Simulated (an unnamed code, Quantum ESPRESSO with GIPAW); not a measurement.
# SiO2: reducing one 17O shielding tensor by hand

A GIPAW calculation (PBEsol, plane-wave PAW, Quantum ESPRESSO with GIPAW in a patched development version; no macroscopic shape term) gives this shielding tensor, in ppm and Cartesian axes, for one O site of SiO2 (atom 11; bridging Si-O-Si, 127°; site symmetry 2):

```
    184.46        0.00       29.22
      0.00      155.24        0.00
     27.93        0.00      202.53
```

The cell is the Pcca form of a database entry, atoms relaxed, static and at 0 K.

**Task.** Find the isotropic shielding, the principal values, span and skew, and the reduced anisotropy and asymmetry.

1. The isotropic value is a third of the trace: (184.46 + 155.24 + 202.53) / 3 = 180.7 ppm.

2. Line positions depend to first order on the symmetric part alone, (σ + σᵀ)/2. The antisymmetric part, at most 0.6 ppm here, drops out. Less the isotropic value, the symmetric part is

```
      3.72        0.00       28.58
      0.00      -25.50        0.00
     28.58        0.00       21.79
```

3. For this traceless matrix D, let p = tr(D²)/6 = 462.0 and q = det(D)/2 = 9380. With φ = arccos(q / p^(3/2)) / 3 = 6.39°, the eigenvalues are 2√p cos(φ + 120°·m): 42.7, -17.2 and -25.5. So σ11 = 155.2, σ22 = 163.5 and σ33 = 223.5 ppm.

4. Span Ω = σ33 − σ11 = 68.2 ppm. Skew κ = 3(σ_iso − σ22)/Ω = 0.76.

5. In the Haeberlen order, zz is the value farthest from σ_iso (223.5), yy the nearest (163.5). The reduced anisotropy is σ_zz − σ_iso = 42.7 ppm and η = (σ_yy − σ_xx)/(σ_zz − σ_iso) = 0.19.

6. From the shielding alone, a static powder pattern of a rigid site is 68.2 ppm wide, with its peak 59.9 ppm from the most shielded edge; the quadrupolar coupling of this nucleus reshapes it and can swamp it.

Wall times in the study that this comes from, which may hold more runs than are used here (PBEsol, SiO2, 24 atoms, k-mesh 3×4×2, cutoff 55 Ry), all on 4 MPI ranks of Arm Neoverse V2, shared host:

| program | run | wall time |
| --- | --- | --- |
| Quantum ESPRESSO's pw.x | SCF | 2.6 min |
| Quantum ESPRESSO's gipaw.x | NMR shieldings | 14 min |

Each time is that of one step. Some steps read the files of earlier runs, which need not all be listed here.

[Banner, clock, file and message-heading lines were taken out of the pw.x and gipaw.x logs.]

[Logs are printed without paths, hosts, clocks, repeated set-up lines and the standing remarks that a program may print on its own settings, such as how far it seeks lower states.]

[Hosts, paths, dates, database ids (printed as entryN), source tags and the programs' standing remarks are cut or masked in the printed files.]

[This study's Quantum ESPRESSO runs used a patched development version (8.0dev).]
